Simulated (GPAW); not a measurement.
**LiCl: converging an optical spectrum**

Aim: the cheapest settings that give the static response of LiCl within 1 % of the best run.

Program: GPAW 26.7.0. Level of theory: DFT, PBE, plane-wave PAW (GPAW data sets), scalar-relativistic, RPA, optical limit. Results are calculated unless marked as measured.

This is a report of a sequence of runs, with most program output left out.

The database entry behind the starting cell differs from later determinations by our own check (0.1 to 0.3 % short, probably kX units), so it need not match the best structure at ambient conditions.

## 1. Set-up

Symmetry: Fm-3m, No. 225, cubic system. The conventional cell has a = 5.130 Å, b = 5.130 Å, c = 5.130 Å, α = 90.00°, β = 90.00°, γ = 90.00°. Cl has 6 Li at 2.56 Å nearest. Li has 6 Cl at 2.56 Å nearest. Farther neighbours and most contacts between anions are not listed.

## 2. Ground state

First the ground state: is it a metal or has it a gap?

The input, gs.py:

```python
from ase import Atoms
from ase.dft.bandgap import bandgap
from gpaw import GPAW, PW, FermiDirac

atoms = Atoms(['Cl', 'Li'],
              cell=[[0.000000000000, 2.564770000000, 2.564770000000],
                    [2.564770000000, 0.000000000000, 2.564770000000],
                    [2.564770000000, 2.564770000000, 0.000000000000]],
              scaled_positions=[[0.500000000000, 0.500000000000, 0.500000000000],
                                [0.000000000000, 0.000000000000, 0.000000000000]],
              pbc=[True, True, True])
atoms.calc = GPAW(mode=PW(500), xc='PBE', kpts={'size': (8, 8, 8), 'gamma': True},
                  occupations=FermiDirac(0.05), maxiter=150, txt='gs.txt')
print('energy (eV)', atoms.get_potential_energy())
print('Fermi level (eV)', atoms.calc.get_fermi_level())
print('valence electrons', atoms.calc.get_number_of_electrons())
print('gap (eV)', bandgap(atoms.calc, output=None)[0])
print('direct gap (eV)', bandgap(atoms.calc, direct=True, output=None)[0])
atoms.calc.write('gs.gpw')
```

Launch:

```
> OMP_NUM_THREADS=1 python gs.py
```

Wall time 4.1 s (1 thread of Arm Neoverse V2, shared host); peak memory 0.13 GiB.

There is a gap, 6.32 eV on this mesh (points off the mesh can give less), so no carriers' term is needed.

## 3. Bands for the response

At the fixed density, many empty bands are solved on the mesh of the response, since the spectrum sums over them.

The input, nscf.py:

```python
from ase.dft.bandgap import bandgap
from gpaw import GPAW, FermiDirac

calc = GPAW('gs.gpw').fixed_density(kpts={'size': (12, 12, 12), 'gamma': True}, nbands=39, convergence={'bands': 33},
                                    occupations=FermiDirac(0.001), txt='nscf.txt')
print('gap (eV)', bandgap(calc, output=None)[0])
print('direct gap (eV)', bandgap(calc, direct=True, output=None)[0])
print('top band over the Fermi level (eV)', min(calc.get_eigenvalues(kpt=k)[32] for k in range(len(calc.get_ibz_k_points()))) - calc.get_fermi_level())
calc.write('full.gpw', mode='all')
```

Launch:

```
> OMP_NUM_THREADS=1 python nscf.py
```

Wall time 40 s (1 thread); peak memory 0.21 GiB.

## 4. Dielectric function, RPA

Local fields let the induced charge screen the field inside the cell, which as a rule lowers ε, most along directions where the density is uneven.

The input, df.py:

```python
from gpaw.response.df import DielectricFunction

df = DielectricFunction('full.gpw', frequencies={'type': 'nonlinear', 'domega0': 0.03, 'omega2': 8},
                        ecut=60,
                        eta=0.15,
                        nbands=33,
                        txt='df.txt')
for direction in ['x']:
    df.get_dielectric_function(xc='RPA', direction=direction, filename=f'df_{direction}.csv')
```

Launch:

```
> OMP_NUM_THREADS=1 python df.py
```

The job ended after 4.1 s (1 thread; peak memory 0.2 GiB).

The Im ε, E ∥ x has structure finer than the step of the table below, so its rows give means over 0.5 eV, whole bins alone (the curve runs from 0 to 15.0 eV). Peaks (eV: height): 8.03: 3.80, 8.70: 4.19, 10.95: 3.34, 11.94: 3.26.

Values under the direct gap are tails of Lorentzian lines. Table of Im ε, E ∥ x by photon energy; means over each step:

```csv
photon energy (eV),"Im ε, E ∥ x"
0.5,0.00265
1.0,0.00541
1.5,0.00839
2.0,0.0117
2.5,0.0156
3.0,0.0204
3.5,0.0264
4.0,0.0344
4.5,0.0458
5.0,0.0634
5.5,0.0949
6.0,0.177
6.5,0.542
7.0,1.57
7.5,3.26
8.0,3.42
8.5,3.50
9.0,3.93
9.5,2.96
10.0,3.14
10.5,2.94
11.0,3.08
11.5,2.71
12.0,3.08
12.5,3.09
13.0,2.73
13.5,2.35
14.0,1.60
14.5,1.15
```

## 5. K-mesh of the sum at mesh points

A plain sum over mesh points converges slowly, because sharp features of the joint density of states are sampled at few places.

Edit df.py of step 4 so:

```diff
@@ -5,3 +5,3 @@
                         eta=0.15,
-                        nbands=33,
+                        nbands=23,
                         txt='df.txt')
```

Each run of this series follows a band step on its own mesh, and only the first axis is run.

```csv
k-mesh of the sum at mesh points,"electronic dielectric constant ε∞, mean over x, y and z (by symmetry where fewer were run)",against the last (%),curve against the last (%),time,memory (GiB)
5×5×5,2.755,+0.77,32.3,5 s,0.2
6×6×6,2.737,+0.10,18.5,6.6 s,0.2
8×8×8,2.732,-0.10,9.6,10 s,0.2
12×12×12,2.734,+0.00,0.0,44 s,0.2
```

The curve's departure is the area between Im ε of a run and of the last, over the area under the last, as far as both reach. Times are for 1 thread of Arm Neoverse V2, shared host, the bands' step included.

The Im ε has structure finer than the step of the table below, so its rows give means over 0.25 eV, whole bins alone (the curve runs from 0 to 15.0 eV). Peaks (eV: height): 5×5×5 7.153: 4.82, 8.330: 6.22, 8.959: 6.36, 11.252: 4.04, 12.181: 4.48, 13.512: 2.84, 14.493: 1.90; 8×8×8 8.087: 4.30, 8.831: 4.84, 10.096: 3.56, 12.585: 3.64; 12×12×12 8.026: 3.80, 8.704: 4.19, 10.955: 3.34, 11.944: 3.26.

The runs together. Im ε against photon energy; means over each step:

```csv
photon energy (eV),5×5×5,8×8×8,12×12×12
0.25,0.00138,0.00132,0.00132
0.50,0.00276,0.00265,0.00265
0.75,0.00418,0.00401,0.00401
1.00,0.00565,0.00541,0.00541
1.25,0.00716,0.00686,0.00686
1.50,0.00876,0.00838,0.00838
1.75,0.0105,0.01000,0.00999
2.00,0.0123,0.0117,0.0117
2.25,0.0143,0.0136,0.0136
2.50,0.0164,0.0156,0.0156
2.75,0.0188,0.0179,0.0178
3.00,0.0215,0.0204,0.0203
3.25,0.0246,0.0232,0.0231
3.50,0.0281,0.0264,0.0263
3.75,0.0321,0.0301,0.0300
4.00,0.0370,0.0344,0.0343
4.25,0.0428,0.0395,0.0394
4.50,0.0501,0.0458,0.0456
4.75,0.0593,0.0535,0.0532
5.00,0.0714,0.0634,0.0630
5.25,0.0885,0.0766,0.0759
5.50,0.114,0.0952,0.0938
5.75,0.161,0.124,0.121
6.00,0.277,0.181,0.168
6.25,0.659,0.326,0.282
6.50,0.675,0.470,0.531
6.75,0.954,1.02,0.891
7.00,3.06,1.68,1.51
7.25,4.13,2.39,2.58
7.50,1.66,2.66,3.35
7.75,1.20,3.78,3.42
8.00,2.52,4.00,3.62
8.25,5.26,3.23,2.92
8.50,4.14,2.92,3.54
8.75,4.01,4.17,4.05
9.00,5.60,3.99,3.93
9.25,2.76,3.10,3.61
9.50,1.90,3.38,2.77
9.75,1.68,2.89,3.01
10.00,2.11,3.36,3.20
10.25,2.30,3.03,3.03
10.50,2.71,2.99,2.93
10.75,2.76,3.14,3.03
11.00,3.42,2.86,3.20
11.25,3.77,2.54,2.71
11.50,3.15,2.60,2.69
11.75,3.57,2.95,2.92
12.00,4.03,2.87,3.16
12.25,4.26,3.13,3.03
12.50,3.26,3.45,3.15
12.75,2.57,3.07,2.90
13.00,1.78,2.82,2.70
13.25,1.89,2.55,2.74
13.50,2.55,2.16,2.35
13.75,1.74,1.97,1.90
14.00,1.23,1.74,1.61
14.25,1.21,1.25,1.31
14.50,1.74,1.04,1.15
14.75,1.31,0.976,1.00
```

Even the cheapest run, 5×5×5, lies within 1 % of the last. The curve still moves by 10 % between the last two runs.

## 6. Number of bands

Each empty band adds transitions at higher energy and a little to the static response.

Edit df.py of step 5 so:

```diff
@@ -5,3 +5,3 @@
                         eta=0.15,
-                        nbands=23,
+                        nbands=6,
                         txt='df.txt')
```

The other runs of the series differ from it in this setting alone.

```csv
number of bands,"electronic dielectric constant ε∞, mean over x, y and z (by symmetry where fewer were run)",against the last (%),time,memory (GiB)
6 bands,2.373,-13.22,42 s,0.2
8 bands,2.653,-2.98,42 s,0.2
13 bands,2.715,-0.72,42 s,0.2
21 bands,2.729,-0.18,43 s,0.2
33 bands,2.734,+0.00,44 s,0.2
```

Times are for 1 thread of Arm Neoverse V2, shared host, the bands' step included.

The runs together. The Im ε by photon energy; read off at these points:

```csv
photon energy (eV),6 bands,13 bands,33 bands
0.0,0,0,0
0.1,5.0e-4,5.2e-4,5.3e-4
0.2,9.9e-4,0.00104,0.00105
0.3,0.00149,0.00156,0.00158
0.4,0.00200,0.00209,0.00211
0.5,0.00250,0.00262,0.00265
0.6,0.00301,0.00315,0.00319
0.7,0.00353,0.00369,0.00373
0.8,0.00404,0.00423,0.00428
0.9,0.00457,0.00478,0.00484
1.0,0.00511,0.00534,0.00540
1.1,0.00565,0.00590,0.00598
1.2,0.00620,0.00648,0.00656
1.3,0.00677,0.00707,0.00715
1.4,0.00734,0.00767,0.00776
1.5,0.00793,0.00828,0.00838
1.6,0.00853,0.00890,0.00901
1.7,0.00915,0.00954,0.00966
1.8,0.00979,0.0102,0.0103
1.9,0.0104,0.0109,0.0110
2.0,0.0111,0.0116,0.0117
2.1,0.0118,0.0123,0.0124
2.2,0.0125,0.0130,0.0132
2.3,0.0133,0.0138,0.0140
2.4,0.0141,0.0146,0.0148
2.5,0.0149,0.0154,0.0156
2.6,0.0157,0.0163,0.0165
2.7,0.0166,0.0172,0.0174
2.8,0.0175,0.0181,0.0183
2.9,0.0184,0.0191,0.0193
3.0,0.0194,0.0201,0.0203
3.1,0.0205,0.0212,0.0214
3.2,0.0216,0.0223,0.0225
3.3,0.0227,0.0235,0.0237
3.4,0.0240,0.0247,0.0250
3.5,0.0253,0.0260,0.0263
3.6,0.0266,0.0274,0.0277
3.7,0.0281,0.0289,0.0292
3.8,0.0297,0.0305,0.0308
3.9,0.0313,0.0321,0.0325
4.0,0.0331,0.0339,0.0343
4.1,0.0350,0.0358,0.0362
```

From 13 bands on, the result stays within 1 % of the last run, at 97 % of its time.

## 7. Local-field cutoff

This series holds local fields. The dielectric matrix grows with this cutoff, and its cost grows faster.

The input, df.py:

```python
from gpaw.response.df import DielectricFunction

df = DielectricFunction('full.gpw', frequencies={'type': 'nonlinear', 'domega0': 0.03, 'omega2': 8},
                        ecut=10,
                        eta=0.15,
                        nbands=33,
                        txt='df.txt')
for direction in ['x']:
    df.get_dielectric_function(xc='RPA', direction=direction, filename=f'df_{direction}.csv')
```

The other runs of the series differ from it in this setting alone.

```csv
local-field cutoff,"electronic dielectric constant ε∞, mean over x, y and z (by symmetry where fewer were run)",against the last (%),main peak (eV),curve against the last (%),time,memory (GiB)
10 eV,3.225,+18.37,9.96,47.9,44 s,0.19
20 eV,2.797,+2.68,8.68,6.1,44 s,0.19
40 eV,2.735,+0.40,8.68,4.9,44 s,0.2
60 eV,2.734,+0.37,8.69,3.0,44 s,0.2
100 eV,2.727,+0.11,8.71,0.5,45 s,0.28
150 eV,2.724,+0.00,8.71,0.0,48 s,0.61
```

Times are for 1 thread of Arm Neoverse V2, shared host, the bands' step included.

The Im ε has structure finer than the step of the table below, so its rows give means over 0.5 eV, whole bins alone (the curve runs from 0 to 15.0 eV). Peaks (eV: height): 10 eV 8.03: 4.59, 9.09: 6.10, 9.96: 7.17; 60 eV 8.03: 3.80, 8.70: 4.19, 10.95: 3.34, 11.94: 3.26; 150 eV 8.03: 3.72, 8.70: 4.27, 11.94: 3.25.

The runs together. Im ε against photon energy; means over each step:

```csv
photon energy (eV),10 eV,60 eV,150 eV
0.5,0.00358,0.00265,0.00260
1.0,0.00729,0.00541,0.00531
1.5,0.0113,0.00839,0.00822
2.0,0.0158,0.0117,0.0115
2.5,0.0210,0.0156,0.0153
3.0,0.0273,0.0204,0.0199
3.5,0.0352,0.0264,0.0257
4.0,0.0456,0.0344,0.0334
4.5,0.0602,0.0458,0.0443
5.0,0.0824,0.0634,0.0610
5.5,0.121,0.0949,0.0904
6.0,0.214,0.177,0.165
6.5,0.610,0.542,0.491
7.0,1.80,1.57,1.40
7.5,3.76,3.26,3.00
8.0,4.09,3.42,3.34
8.5,4.65,3.50,3.46
9.0,5.81,3.93,4.07
9.5,5.07,2.96,3.17
10.0,6.87,3.14,3.26
10.5,6.36,2.94,2.99
11.0,5.30,3.08,3.08
11.5,4.59,2.71,2.71
12.0,3.95,3.08,3.07
12.5,2.78,3.09,3.08
13.0,2.10,2.73,2.76
13.5,1.38,2.35,2.42
14.0,1.06,1.60,1.64
14.5,0.896,1.15,1.16
```

From 40 eV on, the result stays within 1 % of the last run, at 92 % of its time. The whole curve is within 5 % from 40 eV on. The first run holds no local fields at all, since the cutoff lies under the shortest reciprocal vector.

## 8. Summary of results

```yaml
k_mesh_of_the_sum_at_mesh_points: 5×5×5 (2.755, 5 s)
number_of_bands: 13 bands (2.715, 42 s)
local_field_cutoff: 40 eV (2.735, 44 s)
```

In words: Settings that hold the static response within 1 %: local-field cutoff: 40 eV; number of bands: 13 bands; k-mesh of the sum at mesh points: 5×5×5. The static response is most sensitive to the local-field cutoff, where the cheapest run is off by 18.4 %. For the whole curve within 5 %: local-field cutoff: 40 eV. Converging each setting alone doesn't prove that they hold together. Convergence concerns the numerics only. Excitons and phonon-assisted transitions are missing; PBE gaps are as a rule too small, which pulls the onset down and ε∞ up. The sum runs over mesh points, so small or evenly spaced maxima can still be ripples of the mesh.

[Machine, clock and banner lines and Python warnings are left out of the logs.]

[Logs are printed without paths, hosts, clocks, repeated set-up lines and the standing remarks that a program may print on its own settings, such as how far it seeks lower states.]

[Hosts, paths, dates, database ids (printed as entryN), source tags and the programs' standing remarks are cut or masked in the printed files.]
